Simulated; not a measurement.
# TiO2 (Pbcn): O_i (4-fold void), q = 0, part 2 of 2

One charge state (0) of a self-interstitial in TiO2 (Pbcn), run in a cell of 96 host atoms with 1 O put in.

Plane-wave PAW DFT, r2SCAN; relaxation and single points of a defect supercell.

So far. Step 2 (Relaxation, r2SCAN): Among the atoms that came to bonding distance: O9–O97 1.42 Å (from 1.73).

## Step 3: Single point on the relaxed structure

Level of this step: plane-wave PAW DFT, r2SCAN; single point of a neutral defect supercell on the structure relaxed with r2SCAN; PAW set soft_1.

The relaxed structure is kept and the sampling changed to a 2×2×2 shifted mesh. This run also reports how far each state near the gap is spread.

The sampling is now a 2×2×2 shifted mesh.

Contents of q0.point/input.yaml:

```yaml
crystal:
  checkpoint: "../q0.relax.run"
  host: checkpoint
basis:
  ecutwfc: 500
  xc_grid: 2
hamiltonian:
  xc: r2scan
  pseudopotentials: { kind: paw, paw: { folder: soft_1 } }
kpoints:
  mp_grid: { grid: [2, 2, 2], shift: [0.5, 0.5, 0.5] }
scf:
  occupations: { method: fermi_dirac, width: 0.01 }
  max_iter: 100
output:
  forces: true
  eigenvalues: true
  charged_corrections:
    epsilon: [8.12, 6.56, 7.66]
    static_epsilon: [96.87, 32.6, 88.33]
    defect_position: [0.312369, 0.062218, 0.378465]
  eigenstates: { localisation: true }
  populations: true
  band_densities: [{ bands: [v1, v1] }, { bands: [c1, c1] }]
  write_density: true
  write_potential: true
  volumetric_format: npy
checkpoint:
  read: "../q0.relax.run"
  write: "../q0.point.run"
  compress: false
  write_wavefunctions: false
  write_every: 100000
```

Started as:

```
dft run input.yaml --threads 10 --pin off --max-ram 37683MiB --backend cuda --events-out ev --progress --plain --runs-dir out
```

Numbers of over 12 decimals in the logs are rounded to 6 here.

Log:

```text
[...]
crystal.checkpoint: the structure is that of <dir>, a `relax` run, at its step 14: its result, under r2scan at a charge of 0 e; 97 atoms read, 0 with a starting moment; crystal.structure_sha256 for this input is
[...]
GPU FFT provider: cuFFT
GPU libraries: cuBLAS 13.8.2, cuFFT 12.4.0, cuSOLVER 12.3.4
Crystal: 97 atoms, lattice volume = 981.528 Å³
Basis set: ecut = 500 eV, 24899 PW (Γ), exchange–correlation on 144×162×144 points (8 copies of the dense FFT grid, shifted against one another)
Bands: 484, of which v1, the nominal top of the filled ones, is band 387 counted from 1 (386 counted from 0)
Symmetry: 1 space group operations
[...]
k-points: 4 of 8 (time reversal used)
[...]
Stability of the state it starts from, as read at its close in the unpolarized treatment: not read negative (Ritz values of 1 − χ₀K, real part plus size of imaginary part, from 1.0 to 1.1, by its mixing steps under no symmetry)
[...]
GPU buffer pool allocated for 419904 grid points (all kernels)
[...]
SCF iter   6: F=-117245.448498 eV  HF=-117245.448498 eV  |F-HF|=8.95e-9  |Δ(HF+E_count)|=   5.10e-8  Δρ=1.55e-6  dr2=2.29e-8  dr2_τ=1.93e-9  ethr=1.29e-11  ⟨swp⟩=6.0  Hψ=10352  notcnv=0
SCF 1 converged in 6 iterations: F = -117245.448498 eV  dr2 = 2.29e-8
[...]
SCF converged after 6 iterations
Free energy (F): -117245.448498 eV
[...]
Internal energy: -117245.448498 eV  (E = F + TS)
E sigma→0 (E₀):  -117245.448498 eV
Fermi energy:    10.375927 eV
[...]
--- Forces (eV/Å), atoms counted from 1 ---
  atom   1  Ti     0.00072392    -0.01281269     0.01009650
  atom   2  Ti     0.00357641    -0.01273901     0.00180977
  [... 6 atoms left out ...]
  atom   9  O     -0.00462132     0.01321236    -0.00531091
  atom  10  O     -0.00129158     0.00732715    -0.01485237
  [... 1 atom left out ...]
  atom  12  O      0.00933150    -0.00708032    -0.01005392
  [... 2 atoms left out ...]
  atom  15  Ti     0.01114698     0.01226001     0.00185367
  [... 7 atoms left out ...]
  atom  23  O     -0.00943411    -0.00369883    -0.00272235
  [... 1 atom left out ...]
  atom  25  Ti    -0.00518219    -0.00891710    -0.00364878
  [... 4 atoms left out ...]
  atom  30  O      0.00382881     0.00107422     0.01047668
  atom  31  O      0.00976752     0.00666690     0.00190511
  [... 20 atoms left out ...]
  atom  52  Ti    -0.00707442     0.00240325     0.00746770
  [... 44 atoms left out ...]
  atom  97  O     -0.00535481     0.00388499    -0.00058513
  max |Σ_I F_I| component: 6.27e-3 eV/Å
--- Band table (eV) ---
[...]
[... further k-points left out ...]
--- Löwdin populations: 97 sites ---
  site symbol       q [e]
     0     Ti     10.5156
     1     Ti     10.5052
  [... 6 atoms left out ...]
     8      O      6.3905
     9      O      6.6975
  [... 1 atom left out ...]
    11      O      6.7125
  [... 2 atoms left out ...]
    14     Ti     10.5081
  [... 7 atoms left out ...]
    22      O      6.7102
  [... 1 atom left out ...]
    24     Ti     10.5194
  [... 4 atoms left out ...]
    29      O      6.7237
    30      O      6.6710
  [... 20 atoms left out ...]
    51     Ti     10.5460
  [... 44 atoms left out ...]
    96      O      6.2818
  spilling = 0.003228 (of n_electrons = 774.000000)
--- Band densities, each state counted as filled ---
  window                                       electrons  max residual (eV)  cut levels
  bands: [v1, v1]                               2.000000             1.2e-9           0
  bands: [c1, c1]                               2.000000             1.9e-5           0
```

Elapsed: 7.5 s, on 1 × NVIDIA H100 80GB HBM3 with 10 threads of AMD EPYC 7R13 (Zen 3), shared host; peak memory 2.9 GiB; 37 s of CPU time.

Reading the cycles: dr2 is the Hartree energy of the density residual (eV), the measure of convergence; HF is the Harris–Foulkes estimate of the energy, which meets the free energy F at convergence.

Under r2SCAN at a 2×2×2 shifted mesh the largest force component on this structure is 0.02 eV/Å.

From eigenstates.tsv, first k-point; energies on the run's zero. The participation number counts the atoms that a state is spread over, of 97; bands count from 0.

```
spin  band  energy (eV)  occupation  participation  largest share on  share
both   381        8.438        2.00           51.4               O83   0.05
both   382        8.461        2.00           42.1               O95   0.05
both   383        8.488        2.00           31.2               O71   0.07
both   384        8.559        2.00           30.9               O31   0.10
both   385        8.658        2.00           14.1               O10   0.22
both   386        8.953        2.00            7.0               O97   0.29
both   387       11.817        0.00           36.8              Ti50   0.06
both   388       11.825        0.00           34.5              Ti52   0.06
both   389       11.848        0.00           36.4               Ti3   0.06
both   390       11.860        0.00           35.5              Ti50   0.06
both   391       11.877        0.00           37.8              Ti61   0.07
```

Under r2SCAN at the first k-point of a 2×2×2 shifted mesh, the highest filled state is spread over 7 of 97 atoms, and the lowest empty one, 2.86 eV above it, is spread over 37 of 97 atoms.

Valence electrons by atom (Löwdin), nearest atoms first, with the excess over far atoms of the same element, which can also hold differences between inequivalent host sites (the log counts sites from 0):

```
atom  distance from the centre (Å)  electrons  excess
 O97                          0.95      6.282  -0.426
 O23                          1.79      6.710   0.002
Ti52                          1.82     10.546   0.039
 O31                          1.96      6.671  -0.037
  O9                          2.13      6.391  -0.317
 O12                          2.31      6.713   0.005
 O30                          2.35      6.724   0.016
Ti25                          2.61     10.519   0.012
```

Smooth density of the highest filled band in the ac plane at fractional y = 0.062, through the centre, with atoms of Ti and O within 0.45 Å of it.

Values in Å⁻³, 13 rows by 16 columns, each cell a mean:
```
0.00 0.00 0.00 0.00 0.00 0.00 0.01 0.00 0.00 0.00 0.00 0.00 0.00 0.00 0.00 0.00
0.00 0.00 0.00 0.00 0.00 0.00 0.00 0.00 0.00 0.00 0.00 0.00 0.00 0.00 0.00 0.00
0.00 0.00 0.00 0.00 0.00 0.00 0.00 0.00 0.00 0.00 0.00 0.00 0.00 0.00 0.00 0.00
0.00 0.00 0.00 0.00 0.00 0.00 0.00 0.00 0.00 0.00 0.00 0.00 0.00 0.00 0.00 0.00
0.00 0.00 0.00 0.00 0.00 0.00 0.00 0.00 0.00 0.00 0.00 0.00 0.00 0.00 0.00 0.00
0.00 0.00 0.00 0.00 0.00 0.00 0.02 0.00 0.00 0.00 0.00 0.00 0.00 0.00 0.01 0.00
0.00 0.00 0.00 0.00 0.00 0.01 0.02 0.00 0.00 0.00 0.00 0.00 0.00 0.00 0.00 0.00
0.00 0.00 0.00 0.00 0.01 0.00 0.00 0.01 0.03 0.02 0.00 0.00 0.00 0.00 0.00 0.00
0.00 0.00 0.00 0.01 0.05 0.03 0.04 0.03 0.01 0.00 0.00 0.00 0.00 0.00 0.00 0.00
0.00 0.02 0.03 0.00 0.01 0.13 0.11 0.02 0.00 0.00 0.00 0.00 0.00 0.00 0.00 0.00
0.02 0.05 0.03 0.00 0.01 0.02 0.01 0.00 0.00 0.00 0.00 0.00 0.00 0.00 0.00 0.00
0.00 0.01 0.00 0.00 0.00 0.00 0.01 0.00 0.00 0.00 0.00 0.00 0.00 0.00 0.01 0.00
0.00 0.00 0.00 0.00 0.00 0.00 0.02 0.00 0.00 0.00 0.00 0.00 0.00 0.01 0.02 0.00
```
Columns run along a (9.1 Å), rows up along c (9.8 Å). Atoms in or near the plane, at fractional coordinates: Ti at (0.01, 0.37), O at (0.10, 0.20), O at (0.39, 0.04), Ti at (0.00, 0.87), O at (0.11, 0.71), O at (0.39, 0.55), Ti at (0.51, 0.38), O at (0.61, 0.21), O at (0.88, 0.04), Ti at (0.50, 0.87), O at (0.62, 0.71), O at (0.89, 0.54).

Smooth density of the lowest empty band in the ac plane at fractional y = 0.062, through the centre, with atoms of Ti and O within 0.45 Å of it.

Values in units of 1e-2 Å⁻³, 13 rows by 16 columns, each cell a mean:
```
1.5 0.2 0.0 0.0 0.0 0.1 0.4 0.9 0.9 0.2 0.0 0.0 0.0 0.0 0.3 1.0
5.0 0.7 0.2 0.0 0.0 0.1 0.7 3.7 3.1 0.4 0.1 0.0 0.0 0.1 1.1 5.4
2.8 0.2 0.1 0.0 0.0 0.0 0.1 1.8 1.6 0.2 0.1 0.0 0.0 0.0 0.1 2.4
0.1 0.4 0.4 0.2 0.1 0.0 0.0 0.1 0.1 0.2 0.3 0.1 0.1 0.0 0.1 0.2
0.0 0.1 0.1 0.2 0.1 0.0 0.0 0.0 0.0 0.1 0.1 0.1 0.1 0.0 0.0 0.0
0.0 0.0 0.0 0.1 0.1 0.1 0.2 0.1 0.0 0.0 0.0 0.1 0.1 0.1 0.1 0.0
0.2 0.1 0.0 0.0 0.0 0.0 0.1 0.1 0.7 0.4 0.0 0.0 0.0 0.0 0.1 0.0
1.4 0.2 0.0 0.0 0.0 0.0 0.2 1.7 5.9 1.2 0.1 0.0 0.0 0.0 0.1 0.9
1.6 0.5 0.0 0.0 0.0 0.0 0.2 1.6 4.4 1.4 0.1 0.0 0.0 0.0 0.1 0.6
0.1 0.1 0.0 0.0 0.0 0.0 0.1 0.3 0.2 0.1 0.1 0.0 0.0 0.0 0.0 0.1
0.0 0.2 0.1 0.0 0.1 0.1 0.0 0.0 0.0 0.1 0.1 0.1 0.2 0.1 0.0 0.0
0.0 0.0 0.1 0.1 0.1 0.1 0.1 0.0 0.0 0.0 0.0 0.1 0.3 0.1 0.1 0.0
0.2 0.1 0.0 0.0 0.1 0.1 0.2 0.1 0.1 0.0 0.0 0.0 0.1 0.1 0.3 0.1
```
Columns run along a (9.1 Å), rows up along c (9.8 Å). Atoms in or near the plane, at fractional coordinates: Ti at (0.01, 0.37), O at (0.10, 0.20), O at (0.39, 0.04), Ti at (0.00, 0.87), O at (0.11, 0.71), O at (0.39, 0.55), Ti at (0.51, 0.38), O at (0.61, 0.21), O at (0.88, 0.04), Ti at (0.50, 0.87), O at (0.62, 0.71), O at (0.89, 0.54).

Valence density in the ac plane at fractional y = 0.062, through the centre, with atoms of Ti and O within 0.45 Å of it. It is the smooth field of the valence electrons, not physical close to the nuclei.

Values in units of 1e0 e/Å³, 13 rows by 16 columns, each cell a mean:
```
1.4 0.3 0.1 0.1 0.1 0.4 0.8 1.2 1.4 0.3 0.1 0.1 0.1 0.6 1.0 1.3
6.6 1.1 0.1 0.0 0.0 0.1 0.4 4.5 6.5 1.1 0.1 0.0 0.0 0.1 0.5 4.8
1.5 1.0 0.7 0.2 0.1 0.1 0.2 1.0 1.5 1.1 0.8 0.2 0.1 0.1 0.2 1.0
0.7 4.5 4.6 0.7 0.1 0.1 0.1 0.1 0.7 4.5 4.7 0.8 0.1 0.1 0.1 0.1
0.3 1.5 1.6 0.4 0.2 0.4 0.6 0.3 0.3 1.3 1.4 0.4 0.2 0.3 0.4 0.2
0.2 0.1 0.1 0.1 0.3 2.5 5.4 1.5 0.2 0.1 0.1 0.1 0.3 2.3 5.0 1.4
0.3 0.1 0.1 0.1 0.2 1.2 2.6 1.0 0.5 0.2 0.1 0.1 0.2 1.4 3.2 1.1
4.3 0.9 0.1 0.1 0.1 0.2 0.4 3.3 6.9 1.9 0.2 0.1 0.0 0.1 0.4 2.5
4.9 1.1 0.1 0.1 0.6 1.4 0.7 2.6 5.4 1.6 0.2 0.1 0.0 0.1 0.3 2.9
0.8 2.5 1.4 0.3 0.6 1.3 0.6 0.2 0.6 2.8 2.5 0.4 0.1 0.1 0.1 0.2
1.1 5.2 3.1 0.4 0.2 0.2 0.2 0.1 0.6 3.9 3.7 0.6 0.1 0.1 0.1 0.1
0.2 0.6 0.4 0.2 0.2 1.1 2.0 0.6 0.2 0.3 0.4 0.2 0.3 1.1 1.6 0.4
0.1 0.1 0.1 0.1 0.3 2.7 5.8 1.6 0.2 0.1 0.1 0.1 0.4 3.4 5.7 1.2
```
Columns run along a (9.1 Å), rows up along c (9.8 Å). Atoms in or near the plane, at fractional coordinates: Ti at (0.01, 0.37), O at (0.10, 0.20), O at (0.39, 0.04), Ti at (0.00, 0.87), O at (0.11, 0.71), O at (0.39, 0.55), Ti at (0.51, 0.38), O at (0.61, 0.21), O at (0.88, 0.04), Ti at (0.50, 0.87), O at (0.62, 0.71), O at (0.89, 0.54).

From the caveats of place-levels on the r2SCAN run of this state at a 2×2×2 shifted mesh, each cut to its opening words:

- charge 0: its displacements don't fall off away from the defect: farther atoms stand 0.026 Å off the host's places

## Step 4: What came out

* charge: 0
* total moment: none, the run has no spin polarisation
* energy gained in the first finished relaxation of this state as set up: 8.04 eV, from the start as set up
* largest displacement from the places given at the start: 0.95 Å
* neighbours of O97: O 1.42, Ti 1.92, Ti 1.97, O 2.22, O 2.35, O 2.51, O 2.57 Å
* highest filled state at the first k-point: spread over 7 of 97 atoms
* lowest empty state at the first k-point: 2.86 eV above it, spread over 37 of 97 atoms

What this shows: At charge 0 the cell relaxes by 8.04 eV from its start (a figure that depends in part on that start) in its first finished relaxation; after the last one (r2SCAN) atoms stand up to 0.95 Å from the places given at the start; at the first k-point the highest filled state is spread over 7 of 97 atoms and the lowest empty one lies 2.86 eV above it. place-levels (r2SCAN) holds charge 0 at 0 μB (lowest) and 2 μB (1.86 eV over the lowest), and puts (+1/0) at 0.84 eV and (0/−1) at 2.59 eV (no change of the lowest state) above the valence top, with a gap of 3.05 eV. The energy fell by 8.042 eV from the randomly displaced start; against the sites as typed, O97 ends farthest off, by 0.95 Å, once the mean shift is taken out. O97 ends 0.95 Å from where it was put, so the defect's name tells the start alone. Keep in mind: r2SCAN makes the gap too small and tends to spread out bound carriers.

[Logs are printed without paths, hosts, clocks, repeated set-up lines and the standing remarks that a program may print on its own settings, such as how far it seeks lower states.]

[Hosts, paths, dates, database ids (printed as entryN), source tags and the programs' standing remarks are cut or masked in the printed files.]

[A defect's name tells the site on which it was built; relaxed atoms can leave that site.]

[For some hosts the program warned that the k-mesh of the response run may be too coarse for force constants and the static dielectric constant; such warnings are not shown here.]
